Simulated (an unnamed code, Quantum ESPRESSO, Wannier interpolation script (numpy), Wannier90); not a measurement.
# Berry curvature and Hall response of FeCo, part 3 of 3

How large a transverse current does the Berry curvature of FeCo drive, and how does it follow the filling?

unnamed code; PBEsol, plane waves, spinors with spin–orbit coupling; Wannier interpolation.

So far. Step 4 (Berry-phase sums): On the meshes from coarse to fine the spin Hall component z:xy at 300 K reads -19, -186 and -137 (hbar/e) S/cm. The last step changes it by about 35 %, so the sum is not converged. Step 5 (The same on the program's own minimised functions): On the same mesh the Hall value goes from -869 to -844 S/cm, a change of 2.8 %, so on this mesh it hardly hangs on this choice. The Nernst value goes from 0.58 to 1.2 A/(m K).

## 6. A changed input

Level of this step: Wannier interpolation of PBEsol plane-wave DFT on spinors with spin-orbit coupling, norm-conserving fully relativistic potentials; rigid bands, intrinsic parts; majority spin along the axis (Wannier interpolation script (numpy)).

One choice of the model is changed to see whether the results hang on it: another start of the spread descent.

Input file berry.in:

```
seed = w
model = projections
fermi_energy = 18.59346
temperature = 300
threads = 2
electrons = 17
moments = -0.000 0.000 2.538  0.000 -0.000 1.758
meshes = 18 18 12  36 36 24
reduce_mesh = true
outer_window = 9.36 64.73
frozen_window = 9.36 21.59
subspace_iterations = 15
spread_steps = 150
broadening = 0.1
start = sp3
bands_file = bands.tsv
path = 0 0 0  -0.5 0.5 0  -0.37454006 0.62545994 0  0.37454006 0.37454006 0  0 0 0  0 0 0.5
check_window = 1.5
```

Launch:

```sh
python berry.py berry.in
```

Output:

```text
Wannier interpolation of Berry-phase quantities

 bands 88, functions 36, k-points 144 (6 6 4), neighbours 8
 states in the outer window: 54 to 70; frozen: 20 to 24
 subspace: Omega_I = 20.6753 A^2 after 15 iterations; least singular value of the projections 7.32e-02; spread descent 150 steps; share on the trial orbitals 0.9910
 total spread 25.7366 A^2
   n      centre (A)                     spread (A^2)
   1    1.4168   -0.4194    1.5754     0.8554
   2    1.4168   -0.4420    1.5536     0.8807
   3    1.4171    0.4193    1.5755     0.8556
   4    1.4167    0.4419    1.5535     0.8808
   5    1.4165    0.4195    2.4190     0.8554
   6    1.4164    0.4420    2.4409     0.8807
[...]
sums are averaged over 8 operations of the point group (4 with time reversal)
 Fermi level of the model for 17 electrons at 300 K: 18.5609 eV (-33 meV from the typed one)

 bands on the path within 1.5 eV of the Fermi level: miss against the run's own, r.m.s. 7.2 meV, largest 49 meV (1175 levels)
 model ready after 42 s

 anomalous Hall conductivity at the Fermi level (S/cm)
   mesh            T = 0: yz          zx          xy    |  T: yz          zx          xy       seconds   points summed
   18   18   12          0.0         0.0      -658.0  |         0.0         0.0      -646.8       5.6      3888
   36   36   24          0.0         0.0      -998.0  |         0.0         0.0      -837.4      10.4      7488
 mesh 18 18 12: spin Hall z:xy x:yz y:zx     -15.7     941.5     711.6; orbital    2032.4     565.3    2308.5; Nernst   0.000   0.000   1.825
 mesh 36 36 24: spin Hall z:xy x:yz y:zx    -197.2     736.1     533.4; orbital    1910.8     675.2    2215.2; Nernst   0.000   0.000   0.842
 largest part removed by the averaging on the shifted mesh 18 18 12 (noise of model and mesh): ahc 28, shc 166, ohc 148

 at the Fermi level, T = 300 K: states below 17.001, density of states 1.647 /eV a cell
 anomalous Nernst conductivity yz zx xy (A/(m K)):     0.000     0.000     0.842
 plasma energies xx yy zz (eV):    6.239    5.983    5.904
 spin moment of the model (muB):    0.000    0.000    4.404
 orbital moment about the atoms (muB):   0.0000   0.0000   0.1416
 spin Hall conductivity ((hbar/e) S/cm); rows current, columns field
   x         0.0        0.0        0.0
             0.0        0.0      736.1
             0.0     -262.7        0.0
   y         0.0        0.0     -401.8
             0.0        0.0        0.0
           533.4        0.0        0.0
   z         0.0     -197.2        0.0
           170.6        0.0        0.0
             0.0        0.0        0.0
 orbital (atom-centred) Hall conductivity ((hbar/e) S/cm); rows current, columns field
   x         0.0        0.0        0.0
             0.0        0.0      675.2
             0.0    -2313.7        0.0
   y         0.0        0.0    -2370.3
             0.0        0.0        0.0
          2215.2        0.0        0.0
   z         0.0     1910.8        0.0
         -1754.5        0.0        0.0
             0.0        0.0        0.0
[...]
done after 58 s
```

It took 58 s on 2 threads of Arm Neoverse V1, shared host; peak memory 0.72 GiB; 74 s of CPU time.

Read from the output:

```
gauge-invariant spread                             : 20.68 Å²
miss along the path near the Fermi energy, r.m.s.  : 0.007203 eV
miss along the path near the Fermi energy, largest : 0.04880 eV
total spread                                       : 25.74 Å²
```

On the same mesh the Hall value goes from -869 to -837 S/cm, a change of 3.6 %, so on this mesh it hardly hangs on this choice. The Nernst value goes from 0.58 to 0.84 A/(m K).

## 7. A variant

The frozen window is ended under the Fermi energy on purpose, to show what it protects.

Edit berry.in of step 6 so:

```diff
@@ -10,7 +10,7 @@
 outer_window = 9.36 64.73
-frozen_window = 9.36 21.59
 subspace_iterations = 15
 spread_steps = 150
+start = atomic
 broadening = 0.1
-start = sp3
+frozen_window = 9.36 18.09
 bands_file = bands.tsv
```

Launch:

```sh
python berry.py berry.in
```

Output:

```text
Wannier interpolation of Berry-phase quantities

 bands 88, functions 36, k-points 144 (6 6 4), neighbours 8
 states in the outer window: 54 to 70; frozen: 13 to 19
 subspace: Omega_I = 20.4666 A^2 after 15 iterations; least singular value of the projections 7.32e-02; spread descent 46 steps; share on the trial orbitals 0.9898
 total spread 33.4274 A^2
   n      centre (A)                     spread (A^2)
   1    1.4167    0.0000    1.9973     1.3349
   2    1.4167    0.0000    1.9973     1.3720
   3    1.4167    0.0000    1.9973     1.5515
   4    1.4167    0.0000    1.9973     1.6151
   5    1.4167    0.0000    1.9973     1.5517
   6    1.4167    0.0000    1.9973     1.6231
[...]
sums are averaged over 8 operations of the point group (4 with time reversal)
 Fermi level of the model for 17 electrons at 300 K: 18.5941 eV (+1 meV from the typed one)

 bands on the path within 1.5 eV of the Fermi level: miss against the run's own, r.m.s. 51.0 meV, largest 175 meV (1169 levels)
 model ready after 19 s

 anomalous Hall conductivity at the Fermi level (S/cm)
   mesh            T = 0: yz          zx          xy    |  T: yz          zx          xy       seconds   points summed
   18   18   12          0.0         0.0      -659.0  |         0.0         0.0      -633.8       5.6      3888
   36   36   24          0.0         0.0     -1332.0  |         0.0         0.0      -948.7      10.3      7488
 mesh 18 18 12: spin Hall z:xy x:yz y:zx     -58.0     756.9     254.5; orbital    2108.6     648.9    2373.0; Nernst   0.000   0.000   0.904
 mesh 36 36 24: spin Hall z:xy x:yz y:zx    -199.5     847.7     324.9; orbital    1940.8     731.5    2363.5; Nernst   0.000   0.000   0.055
 largest part removed by the averaging on the shifted mesh 18 18 12 (noise of model and mesh): ahc 91, shc 148, ohc 247

 at the Fermi level, T = 300 K: states below 17.001, density of states 1.633 /eV a cell
 anomalous Nernst conductivity yz zx xy (A/(m K)):     0.000     0.000     0.055
 plasma energies xx yy zz (eV):    6.730    6.389    6.130
 spin moment of the model (muB):    0.000    0.000    4.377
 orbital moment about the atoms (muB):   0.0000   0.0000   0.1408
 spin Hall conductivity ((hbar/e) S/cm); rows current, columns field
   x         0.0        0.0        0.0
             0.0        0.0      847.7
             0.0     -255.5        0.0
   y         0.0        0.0     -338.7
             0.0        0.0        0.0
           324.9        0.0        0.0
   z         0.0     -199.5        0.0
           220.6        0.0        0.0
             0.0        0.0        0.0
 orbital (atom-centred) Hall conductivity ((hbar/e) S/cm); rows current, columns field
   x         0.0        0.0        0.0
             0.0        0.0      731.5
             0.0    -2395.0        0.0
   y         0.0        0.0    -2355.8
             0.0        0.0        0.0
          2363.5        0.0        0.0
   z         0.0     1940.8        0.0
         -1794.1        0.0        0.0
             0.0        0.0        0.0
[...]
done after 35 s
```

Elapsed: 36 s, on 2 threads; peak memory 0.71 GiB; 52 s of CPU time.

Read from the output:

```
gauge-invariant spread                             : 20.47 Å²
miss along the path near the Fermi energy, r.m.s.  : 0.05103 eV
miss along the path near the Fermi energy, largest : 0.1752 eV
total spread                                       : 33.43 Å²
```

The miss along the path goes from 9.0 to 51 meV r.m.s. This model isn't held to the run's states at the Fermi energy, so its sums don't count.

## 8. By hand

The volume an atom is 11.36 Å³, and its cube root, d = 2.25 Å, serves as a length scale. One conductance quantum over that length gives (e²/h)/d = 3.874×10⁻⁵ S / 2.25×10⁻⁸ cm = 1722 S/cm. The computed -811 S/cm is -0.47 of that. For a sample with a resistivity of 50 μΩ cm (σ = 2×10⁴ S/cm, a value assumed for the example) the Hall angle would be -811/20000 = -4.1 %.

## 9. What came out

| Property | Result |
| --- | --- |
| state | ferromagnetic |
| anomalous Hall conductivity at 300 K (yz, zx, xy) | 0, 0, -811 S/cm |
| anomalous Nernst conductivity at 300 K | 0, 0, 0.88 A/(m K), in doubt |
| spin Hall conductivity z:xy (spin:current,field) at 300 K | -137 (hbar/e) S/cm |
| Wannier functions | 36, miss along the path 9.0 meV r.m.s. near the Fermi energy |

At 300 K the intrinsic Hall conductivity along the spin axis is -811 S/cm. The spin Hall conductivity z:xy is -137 (hbar/e) S/cm (in doubt, see below). Within ±1.0 eV this spin Hall component is largest in size, about 349, with the Fermi energy shifted by -0.90 eV, and it changes sign in that range; away from zero shift the mesh wasn't checked. Two sets of Wannier functions give Hall values 2.8 % apart on the same mesh. In doubt: the Nernst value (not converged in the mesh) and the spin Hall value (not converged in the mesh; on the coarsest mesh the averaging over the point group removed a part that isn't small against it). A shift of the Fermi energy by ±0.1 eV moves the largest component between -1062 and -574 S/cm, so doping, disorder or another functional can change it much. Leaving out the off-diagonal position elements (the tight-binding limit) moves the Hall vector by 0.32 %. The curvature is concentrated in small spots (up to 271 Å² on the map), which is why the sums need dense meshes. The search found 4 touching points with a Chern number within 0.2 eV of the Fermi energy; their charges sum to +0. The program's own scan, at 0 K and at its own Fermi energy (+19 meV from the script's), gives (1, -1, -798) S/cm (its stated error, up to 4.7, counts the sum alone), 124 S/cm from the script's 0 K value on the finest mesh. The script's fixed mesh converges poorly at 0 K, and the two use different Wannier functions. In the results only the spin Hall component with the spin along the moments is given; where spin–orbit splittings are small, it also hangs on the damping of close pairs (0.02 eV here). Only the intrinsic part is computed; wherever there are carriers, scattering adds side-jump and skew parts of either sign. The typed magnetic state was kept; it was not shown to be the lowest, and a real sample may order otherwise. The cell comes from a database of computed structures and need not be a phase that has been made.

[Logs and program files are shortened in this print: banners, set-up blocks, solver, clock and traceback lines can be left out without a mark of their own.]

[Logs are printed without paths, hosts, clocks, repeated set-up lines and the standing remarks that a program may print on its own settings, such as how far it seeks lower states.]

[Hosts, paths, dates, database ids (printed as entryN), source tags and the programs' standing remarks are cut or masked in the printed files.]

[Where a cell is said to come from a database of computed structures, the database is the Materials Project.]

[Lattice constants of own cells that a recipe calls measured were typed without a cited source.]

[This study's Quantum ESPRESSO runs used version 7.5.]
